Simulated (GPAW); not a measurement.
**How CuI (Marshite) absorbs and reflects light**

Wanted: where CuI (Marshite) starts to absorb, how strongly, and its refractive index. The cell comes from an older database entry, whose edges can differ from later determinations, mostly by under a per cent.

Method: DFT, LDA, plane-wave PAW (GPAW data sets), scalar-relativistic, RPA, optical limit, in GPAW 26.7.0.

The database entry behind the starting cell differs from later determinations by our own check (about 0.15 % long (mineral sample)), so it need not match the best structure at ambient conditions.

**1. The structure**

Symmetry: F-43m, No. 216, cubic system. The conventional cell has a = 6.063 Å, b = 6.063 Å, c = 6.063 Å, α = 90.00°, β = 90.00°, γ = 90.00°. Nearest to I lie 4 Cu at 2.63 Å. Cu has 4 I at 2.63 Å nearest. Farther neighbours and most contacts between anions are not listed.

**2. Ground state**

The self-consistent density comes first; it also tells whether there is a gap, which decides the occupations and the need for a Drude term.

This step: DFT, LDA, plane-wave PAW (GPAW data sets), scalar-relativistic, ground state (GPAW 26.7.0).

Input file gs.py:

```python
from ase import Atoms
from ase.dft.bandgap import bandgap
from gpaw import GPAW, PW, FermiDirac

atoms = Atoms(['I', 'Cu'],
              cell=[[0.000000000000, 3.031500000000, 3.031500000000],
                    [3.031500000000, 0.000000000000, 3.031500000000],
                    [3.031500000000, 3.031500000000, 0.000000000000]],
              scaled_positions=[[0.000000000000, 0.000000000000, 0.000000000000],
                                [0.750000000000, 0.750000000000, 0.750000000000]],
              pbc=[True, True, True])
atoms.calc = GPAW(mode=PW(450), xc='LDA', kpts={'size': (6, 6, 6), 'gamma': True},
                  occupations=FermiDirac(0.05), maxiter=150, txt='gs.txt')
print('energy (eV)', atoms.get_potential_energy())
print('Fermi level (eV)', atoms.calc.get_fermi_level())
print('valence electrons', atoms.calc.get_number_of_electrons())
print('gap (eV)', bandgap(atoms.calc, output=None)[0])
print('direct gap (eV)', bandgap(atoms.calc, direct=True, output=None)[0])
atoms.calc.write('gs.gpw')
```

Run with:

```bash
$ OMP_NUM_THREADS=1 python gs.py
```

Numbers of over 12 decimals in the logs are rounded to 6 here.

What it wrote:

```text
__  _  _
 | _ |_)|_||  |
 |__||  | ||/\| - 26.7.0

Versions:
  Python: 3.12.14
  ASE:    3.29.0
  Numpy:  2.5.5
  Scipy:  1.18.1
  Libxc:  7.0.0

Input parameters:
  mode=PW(ecut=450.000000),
  kpts=MonkhorstPack(size=(6, 6, 6), gamma=True),
  maxiter=150,
  occupations=Occupations(name='fermi-dirac', width=0.05, fixmagmom=False),
  xc=XC(name='LDA')

Diagonalizing LCAO Hamiltonian
Converting LCAO to pw mode

                     Cu

       I

Atoms  # Å, Bohr magnetons
|   | symbol |        x |        y |        z |    initial magnetic moments |
| 0 |      I | 0.000000 | 0.000000 | 0.000000 | ( 0.0000,  0.0000,  0.0000) |
| 1 |     Cu | 4.547250 | 4.547250 | 4.547250 | ( 0.0000,  0.0000,  0.0000) |

Unit cell  # Å
| periodic |        x |        y |        z |  lengths |    angles |
|      yes | 0.000000 | 3.031500 | 3.031500 | 4.287188 | 60.000000 |
|      yes | 3.031500 | 0.000000 | 3.031500 | 4.287188 | 60.000000 |
|      yes | 3.031500 | 3.031500 | 0.000000 | 4.287188 | 60.000000 |

Number of symmetries: 24
Symmetry operations  # r_c * U_cc + t_c -> r_c
|    | kind |            matrix            |
|  0 |  E   |  1, 0, 0,  0, 1, 0,  0, 0, 1 |
|  1 |  σ   |  1, 0, 0,  0, 0, 1,  0, 1, 0 |
|  2 |  σ   |  1, 0,-1,  0, 1,-1,  0, 0,-1 |
|  3 |  C3  |  1, 0,-1,  0, 0,-1,  0, 1,-1 |
|  4 |  C3  |  1,-1, 0,  0,-1, 1,  0,-1, 0 |
|  5 |  σ   |  1,-1, 0,  0,-1, 0,  0,-1, 1 |
|  6 |  σ   |  0, 1, 0,  1, 0, 0,  0, 0, 1 |
|  7 |  C3  |  0, 1, 0,  0, 0, 1,  1, 0, 0 |
|  8 |  C2  |  0, 1,-1,  1, 0,-1,  0, 0,-1 |
|  9 |  S4  |  0, 1,-1,  0, 0,-1,  1, 0,-1 |
| 10 |  C3  |  0, 0, 1,  1, 0, 0,  0, 1, 0 |
| 11 |  σ   |  0, 0, 1,  0, 1, 0,  1, 0, 0 |
| 12 |  S4  |  0, 0,-1,  1, 0,-1,  0, 1,-1 |
| 13 |  C3  |  0, 0,-1,  0, 1,-1,  1, 0,-1 |
| 14 |  S4  |  0,-1, 1,  1,-1, 0,  0,-1, 0 |
| 15 |  C2  |  0,-1, 1,  0,-1, 0,  1,-1, 0 |
| 16 |  C3  |  0,-1, 0,  1,-1, 0,  0,-1, 1 |
| 17 |  S4  |  0,-1, 0,  0,-1, 1,  1,-1, 0 |
| 18 |  S4  | -1, 1, 0, -1, 0, 1, -1, 0, 0 |
| 19 |  C3  | -1, 1, 0, -1, 0, 0, -1, 0, 1 |
| 20 |  C3  | -1, 0, 1, -1, 1, 0, -1, 0, 0 |
| 21 |  S4  | -1, 0, 1, -1, 0, 0, -1, 1, 0 |
| 22 |  σ   | -1, 0, 0, -1, 1, 0, -1, 0, 1 |
| 23 |  C2  | -1, 0, 0, -1, 0, 1, -1, 1, 0 |

BZ-sampling:
  Number of BZ points: 216
  Number of IBZ points: 16

  Monkhorst-Pack size: [6, 6, 6]
  Monkhorst-Pack shift: [0.083333, 0.083333, 0.083333]

K-points  # in reciprocal-cell coordinates
|     |                                coordinates |     weight |
|   0 | (  0.00000000,   0.00000000,   0.00000000) | 0.00462963 |
|   1 | (  0.16666667,   0.16666667,   0.00000000) | 0.02777778 |
|   2 | (  0.16666667,   0.16666667,   0.16666667) | 0.03703704 |
|   3 | (  0.33333333,   0.16666667,   0.16666667) | 0.05555556 |
|   4 | (  0.33333333,   0.33333333,  -0.33333333) | 0.05555556 |
|   5 | (  0.33333333,   0.33333333,   0.00000000) | 0.02777778 |
|   6 | (  0.33333333,   0.33333333,   0.16666667) | 0.11111111 |
|   7 | (  0.33333333,   0.33333333,   0.33333333) | 0.03703704 |
|   8 | (  0.50000000,   0.33333333,  -0.33333333) | 0.11111111 |
|   9 | (  0.50000000,   0.33333333,  -0.16666667) | 0.05555556 |
| ... |                                            |            |
|  15 | (  0.50000000,   0.50000000,   0.50000000) | 0.01851852 |

Plane wave coefficients: 1243
Cutoff: 450.000000 eV

Spin-components: 1 (collinear spins)
Bands:           13
Projectors:      11
Spin-degeneracy: 2
Datatype:        complex128

Parallelization:
  kpt:    1
  domain: 1
  band:   1

Density:
  Valence electrons: 18.0
  Components: 1
  Grid points: [21 21 21]
  Charge: 0.0  # |e|

Potential:
  Grid points: [21 21 21]

species:
  I:
    name:    Iodine
    id:
    Z:       53.0
    valence: 7
    core:    46
    charge:  0.0  # [|e|]
    compensation charges:
      type: gauss
      rc: 0.37  # [Å]
      lmax: 2
    cutoffs:
      filter: 2.06  # [Å]
      core: 2.90  # [Å]
    projectors
    | kind |    occ | energy [eV] | rcut [Å] |
    |   5s |  2.000 |     -17.626 |    1.164 |
    |   5p |  5.000 |      -7.241 |    1.164 |
    |    s |        |       9.585 |    1.164 |
    |    p |        |      19.970 |    1.164 |
    |    d |        |       0.000 |    1.164 |

    Using partial waves for I as LCAO basis

  Cu:
    name:    Copper
    id:
    Z:       29.0
    valence: 11
    core:    18
    charge:  0.0  # [|e|]
    compensation charges:
      type: gauss
      rc: 0.33  # [Å]
      lmax: 2
    cutoffs:
      filter: 2.06  # [Å]
      core: 2.43  # [Å]
    projectors
    | kind |    occ | energy [eV] | rcut [Å] |
    |   4s |  1.000 |      -4.857 |    1.164 |
    |   4p |  0.000 |      -0.783 |    1.164 |
    |   3d | 10.000 |      -5.324 |    1.058 |
    |    s |        |      22.354 |    1.164 |
    |    p |        |      26.429 |    1.164 |
    |    d |        |      21.887 |    1.058 |

    Using partial waves for Cu as LCAO basis

Reference energy: -238334.582276  # eV

eigensolver:
  PPCG
  Converge bands: occupied
  niter=2

density mixing:
  MSR1-Mixer
  Pratt-step length: 0.05
  Maximum mixing coefficient: 0.75
  Old densities: 10
  SVD Regularization: 0.005
  Good broyden scale: 1.0
  Trust region scale: 1.0
  Backstep threshold: 4.0
  History deletion threshold: 6.0
  Fourier metric: weight=20.0, sigma=0.015

occupation numbers:
  Fermi-Dirac:
    width: 0.0500  # eV

poisson solver:
  ecut: 3600.000000  # eV

xc functional:
  name: None

convergence criteria:
- Maximum [total energy] change in last 3 cyles: 0.0005 eV / valence electron
- Maximum integral of absolute [dens]ity change: 0.0001 electrons / valence electron
- Maximum integral of absolute [eigenst]ate change: 4e-08 eV^2 / valence electron
maximum number of iterations: 150

SCF iterations
|iter     |      energy | eigst |  dens |
|iter:   1||   -7.023441 | +0.47 |       |
|iter:   2||   -6.919588 | -1.77 | -1.26 |
|iter:   3||   -6.785007 | -1.26 | -1.34 |
|iter:   4||   -6.777630 | -3.25 | -1.71 |
|iter:   5||   -6.772202 | -3.07 | -1.90 |
|iter:   6||   -6.772145c| -4.85 | -2.98 |
|iter:   7||   -6.772137c| -6.14 | -3.32 |
|iter:   8||   -6.772137c| -7.08 | -3.85 |
|iter:   9||   -6.772137c| -7.60c| -4.78c|

Converged in 9 steps
SCF loop duration: 4.716 s (0.524 s/step)
Energy contributions relative to reference atoms: (reference = -238334.582276)

Energy contributions:
  Kinetic:          -2.276810
  Coulomb:           1.127324
  Zero:              0.045732
  External:          0.000000
  Xc:               -5.668383
  Entropy:          -0.000001
  Spinorbit:         0.000000
  ----------------------------
  Free energy:      -6.772138
  Extrapolated:     -6.772137

dipole moment: (-27.689732, -27.689732, -27.689732)  # |e|*Ang

Fermi level: 4.597
Eigenvalues  # (at kpt = [0.000, 0.000, 0.000])
| band index |      eig [eV] | occ [0-2] |
|          0 |        -9.954 |     2.000 |
|          1 |         0.452 |     2.000 |
|          2 |         0.452 |     2.000 |
|          3 |         0.452 |     2.000 |
|          4 |         2.191 |     2.000 |
|          5 |         2.191 |     2.000 |
|          6 |         4.090 |     2.000 |
|          7 |         4.090 |     2.000 |
|          8 |         4.090 |     2.000 |
|          9 |         5.044 |     0.000 |
|         10 |         8.973 |     0.000 |
|         11 |         8.973 |     0.000 |
|         12 |         8.973 |     0.000 |

Gap: 0.954 eV
Transition (v -> c):
  (s=0, k=0, n=8, [0.00, 0.00, 0.00]) -> (s=0, k=0, n=9, [0.00, 0.00, 0.00])
No difference between direct/indirect transitions

--- standard output ---
energy (eV) -6.772137
Fermi level (eV) 4.597252
valence electrons 18.0
gap (eV) 0.954433
direct gap (eV) 0.954433
```

Wall time 6 s (1 thread of Arm Neoverse V1, shared host); peak memory 0.13 GiB.

Numbers from this step:

| Quantity | Value |
| --- | --- |
| energy | -6.772 eV |
| Fermi energy | 4.597 eV |
| gap on the k-mesh | 0.9544 eV |
| direct gap on the mesh | 0.9544 eV |
| electrons | 18 |

There is a gap, 0.95 eV on this mesh (points off the mesh can give less), so no carriers' term is needed.

**3. Bands for the response**

At the fixed density, many empty bands are solved on the mesh of the response, since the spectrum sums over them.

This step: DFT, LDA, plane-wave PAW (GPAW data sets), scalar-relativistic, bands at fixed density (GPAW 26.7.0).

Input file nscf.py:

```python
from ase.dft.bandgap import bandgap
from gpaw import GPAW, FermiDirac

calc = GPAW('gs.gpw').fixed_density(kpts={'size': (16, 16, 16), 'gamma': True}, nbands=43, convergence={'bands': 37},
                                    occupations=FermiDirac(0.001), txt='nscf.txt')
print('gap (eV)', bandgap(calc, output=None)[0])
print('direct gap (eV)', bandgap(calc, direct=True, output=None)[0])
print('top band over the Fermi level (eV)', min(calc.get_eigenvalues(kpt=k)[36] for k in range(len(calc.get_ibz_k_points()))) - calc.get_fermi_level())
calc.write('full.gpw', mode='all')
```

Run with:

```bash
$ OMP_NUM_THREADS=1 python nscf.py
```

What it wrote:

```text
Diagonalizing LCAO Hamiltonian
Converting LCAO to pw mode
convergence criteria:
- Maximum integral of absolute [eigenst]ate change: 4e-08 eV^2 / valence electron
maximum number of iterations: 150

SCF iterations
|iter     |      energy | eigst |  dens |
|iter:   1||             | +3.55 |       |
|iter:   2||             | +2.15 |       |
|iter:   3||             | +1.30 |       |
|iter:   4||             | +0.41 |       |
|iter:   5||             | -0.29 |       |
|iter:   6||             | -1.03 |       |
|iter:   7||             | -1.64 |       |
|iter:   8||             | -2.27 |       |
|iter:   9||             | -2.86 |       |
|iter:  10||             | -3.47 |       |
|iter:  11||             | -4.01 |       |
|iter:  12||             | -4.54 |       |
|iter:  13||             | -4.99 |       |
|iter:  14||             | -5.48 |       |
|iter:  15||             | -5.88 |       |
|iter:  16||             | -6.37 |       |
|iter:  17||             | -6.75 |       |
|iter:  18||             | -7.18 |       |
|iter:  19||             | -7.57c|       |
SCF steps: 19
  __  _  _
 | _ |_)|_||  |
 |__||  | ||/\| - 26.7.0

Versions:
  Python: 3.12.14
  ASE:    3.29.0
  Numpy:  2.5.5
  Scipy:  1.18.1
  Libxc:  7.0.0

Input parameters:
  mode=PW(ecut=450.000000),
  convergence={'bands': 37},
  gpts=array([21, 21, 21]),
  kpts=MonkhorstPack(size=(16, 16, 16), gamma=True),
  maxiter=150,
  nbands=43,
  occupations=Occupations(name='fermi-dirac', width=0.001, fixmagmom=False),
  parallel={},
  xc=XC(name='LDA')

--- standard output ---
gap (eV) 0.954433
direct gap (eV) 0.954433
top band over the Fermi level (eV) 29.642743
```

Elapsed: 4.2 min, on 1 thread; peak memory 0.3 GiB.

**4. Dielectric function, RPA**

Local fields let the induced charge screen the field inside the cell, which as a rule lowers ε, most along directions where the density is uneven.

This step: DFT, LDA, plane-wave PAW (GPAW data sets), scalar-relativistic, RPA, optical limit (GPAW 26.7.0).

Input file df.py:

```python
from gpaw.response.df import DielectricFunction

df = DielectricFunction('full.gpw', frequencies={'type': 'nonlinear', 'domega0': 0.03, 'omega2': 8},
                        ecut=50,
                        eta=0.1,
                        nbands=37,
                        txt='df.txt')
for direction in ['x']:
    df.get_dielectric_function(xc='RPA', direction=direction, filename=f'df_{direction}.csv')
```

Run with:

```bash
$ OMP_NUM_THREADS=1 python df.py
```

What it wrote:

```text
Using integrator: PointIntegrator
NonLinearFrequencyDescriptor(from 0.000 to 49.084 eV, 463 points)
Nonperiodic BCs:  [False False False]
Using integrator: PointIntegrator
NonLinearFrequencyDescriptor(from 0.000 to 49.084 eV, 463 points)
Nonperiodic BCs:  [False False False]

Calculating chi0 body with:
    Ground state adapter containing:
    Number of spins: 1
    Number of kpoints: 4096
    Number of irreducible kpoints: 145
    Number of completely occupied states: 9
    Number of partially occupied states: 9

    Linear response parametrization:
    q_c: [0.0, 0.0, 0.0]
    Number of frequency points: 463
    Planewave cutoff: 50.0
    Number of bands: 37
    Number of planewaves: 59
    Broadening (eta): 0.1

Integrating chi0 body.

Symmetries of q_c:
    Direct symmetries (Uq -> q): 24
    Indirect symmetries (TUq -> q): 24
In total 48 allowed symmetries.

145 groups of equivalent kpoints. 96.4599609375% reduction.

Integral kind: spectral function

Calculating chi0 optical extensions with:
    Ground state adapter containing:
    Number of spins: 1
    Number of kpoints: 4096
    Number of irreducible kpoints: 145
    Number of completely occupied states: 9
    Number of partially occupied states: 9

    Linear response parametrization:
    Number of frequency points: 463
    Planewave cutoff: 50.0
    Number of bands: 37
    Number of planewaves: 59
    Broadening (eta): 0.1
Integrating chi0 head and wings.

Symmetries of q_c:
    Direct symmetries (Uq -> q): 24
    Indirect symmetries (TUq -> q): 24
In total 48 allowed symmetries.

145 groups of equivalent kpoints. 96.4599609375% reduction.

Integral kind: spectral function wings
```

Wall time 23 s (1 thread); peak memory 0.3 GiB.

This step gave:

```
electronic dielectric constant ε∞, mean over x, y and z (by symmetry where fewer were run) : 6.409
```

The Im ε, E ∥ x has structure finer than the step of the table below, so its rows give means over 1 eV, whole bins alone (the curve runs from 0 to 19.9 eV). Peaks (eV: height): 3.0: 4.86, 4.3: 8.63, 7.0: 8.49.

Sum at mesh points, not converged in k; values under the direct gap are tails of Lorentzian lines. Im ε, E ∥ x against photon energy; means over each step:

```tsv
photon energy (eV)	Im ε, E ∥ x
1	0.573
2	1.65
3	3.84
4	5.48
5	4.54
6	5.63
7	6.90
8	3.22
9	2.82
10	2.58
11	1.45
12	1.11
13	0.974
14	0.765
15	0.681
16	0.576
17	0.534
18	0.548
19	0.386
```

Sum at mesh points, not converged in k. The reflectivity at normal incidence, E ∥ x by photon energy; read off at these points:

photon energy (eV), reflectivity at normal incidence, E ∥ x (%) and a bar from the least value:
```
     0.00       18.8 ##########
     0.50       19.2 ##########
     1.00       20.2 ###########
     1.50       20.5 ###########
     2.00       20.9 ############
     2.50       23.4 #############
     2.70       25.7 ###############
     3.00       24.9 ###############
     3.50       22.6 #############
     4.00       25.7 ###############
     4.33       33.5 #####################
     4.50       31.7 ####################
     5.00       20.4 ###########
     5.50       19.8 ###########
     6.00       28.4 #################
     6.50       26.1 ################
     7.00       39.9 ##########################
     7.15       42.5 ############################
     7.50       44.2 #############################
     7.61       45.5 ##############################
     8.00       32.9 #####################
     8.50       27.8 #################
     9.00       23.7 ##############
     9.50       27.6 #################
    10.00       35.2 ######################
    10.50       36.4 #######################
    11.00       34.9 ######################
    11.50       30.9 ###################
    12.00       23.9 ##############
    12.50       21.9 ############
    13.00       22.2 #############
    13.50       20.8 ############
    14.00       16.8 #########
    14.50       15.9 ########
    15.00       14.2 #######
    15.50       13.4 ######
    16.00       12.2 #####
    16.50        9.0 ###
    17.00        8.8 ###
    17.50        6.9 #
    18.00        9.3 ###
    18.50        9.7 ###
    19.00        7.5 ##
    19.50        5.4
```

Sum at mesh points, not converged in k; values under the direct gap are tails of Lorentzian lines. Loss function −Im 1/ε at q → 0, E ∥ x against energy loss; read off at these points:

```tsv
energy loss (eV)	loss function −Im 1/ε at q → 0, E ∥ x
0.00	0
0.50	0.00158
1.00	0.0106
1.50	0.0217
2.00	0.0284
2.50	0.0396
3.00	0.0798
3.50	0.0814
4.00	0.0649
4.50	0.129
5.00	0.189
5.50	0.120
6.00	0.123
6.50	0.143
7.00	0.119
7.50	0.157
8.00	0.315
8.50	0.370
9.00	0.344
9.50	0.311
10.00	0.322
10.50	0.409
11.00	0.538
11.50	0.681
12.00	0.789
12.50	0.894
13.00	0.977
13.50	1.17
14.00	1.24
14.50	1.49
15.00	1.43
15.50	1.48
16.00	1.58
16.13	1.59
16.50	1.44
17.00	1.44
17.50	1.16
18.00	1.47
18.50	1.58
18.62	1.65
19.00	1.49
19.50	1.18
```

The Im ε, E ∥ x has structure finer than the step of the table below, so its rows give means over 0.5 eV, whole bins alone (the curve runs from 0 to 19.9 eV). Peaks (eV: height): without local fields 2.98: 4.84, 4.29: 9.70, 5.97: 9.44, 6.71: 10.8; with local fields 2.98: 4.86, 4.29: 8.63, 6.99: 8.49.

Sum at mesh points, not converged in k; values under the direct gap are tails of Lorentzian lines. Im ε, E ∥ x against photon energy; means over each step:

```tsv
photon energy (eV)	without local fields	with local fields
0.5	0.0775	0.0765
1.0	0.520	0.525
1.5	1.14	1.16
2.0	1.56	1.57
2.5	2.73	2.70
3.0	4.21	4.21
3.5	3.70	3.68
4.0	5.59	5.10
4.5	7.84	6.98
5.0	5.29	4.34
5.5	5.95	4.09
6.0	8.83	6.09
6.5	8.94	6.24
7.0	8.75	7.59
7.5	5.03	5.00
8.0	3.50	2.96
8.5	3.64	2.64
9.0	3.86	2.86
9.5	3.35	3.08
10.0	2.25	2.59
10.5	1.59	1.88
11.0	1.29	1.41
11.5	1.15	1.18
12.0	1.14	1.13
12.5	1.04	1.05
13.0	0.948	0.991
13.5	0.821	0.836
14.0	0.807	0.780
14.5	0.752	0.688
15.0	0.749	0.687
15.5	0.658	0.648
16.0	0.604	0.574
16.5	0.594	0.539
17.0	0.530	0.520
17.5	0.555	0.578
18.0	0.442	0.537
18.5	0.357	0.474
19.0	0.333	0.377
19.5	0.338	0.353
```

At chosen wavelengths:

```tsv
wavelength (nm)	n	k	R (%)	1/α
1064	2.70	0.139	21.2	610 nm
800	2.65	0.212	20.7	300 nm
532	2.77	0.406	23.0	104 nm
450	2.83	0.712	25.4	50 nm
405	2.51	0.859	23.1	38 nm
308	2.81	0.836	26.1	29 nm
248	1.85	1.083	20.4	18 nm
```

Below the direct gap, k and the depth come from the tails of the Lorentzian lines, not from transitions.

Rows near the edge hang on the gap, which this functional as a rule makes too small, and phonon-assisted absorption is left out.

**5. Outcome**

```
electronic dielectric constant ε∞, mean over x, y and z (by symmetry where fewer were run) (RPA) : 6.41
```

**Reading.** At this level (LDA, RPA) CuI has ε∞ = 6.41 and n = 2.62 at 1550 nm. On the mesh the gap is 0.95 eV and the least direct gap 0.95 eV. Local fields change the static value along x from 7.05 to 6.41 (-9 %). Excitons and phonon-assisted transitions are missing; LDA gaps are as a rule too small, which pulls the onset down and ε∞ up. Spin-orbit coupling is left out although heavy atoms are present. In this version of GPAW the matrix elements of the optical limit are incomplete, which can lower ε − 1 by up to a tenth where first-row anions or d states rule, and shift it by more in d metals. The sum runs over mesh points 0.11 Å⁻¹ apart with no interpolation, so peaks are partly noise of the mesh; over so small a direct gap single mesh points weigh heavily, so ε∞, n and their changes from run to run can be far off.

[Machine, clock and banner lines and Python warnings are left out of the logs.]

[Logs are printed without paths, hosts, clocks, repeated set-up lines and the standing remarks that a program may print on its own settings, such as how far it seeks lower states.]

[Hosts, paths, dates, database ids (printed as entryN), source tags and the programs' standing remarks are cut or masked in the printed files.]
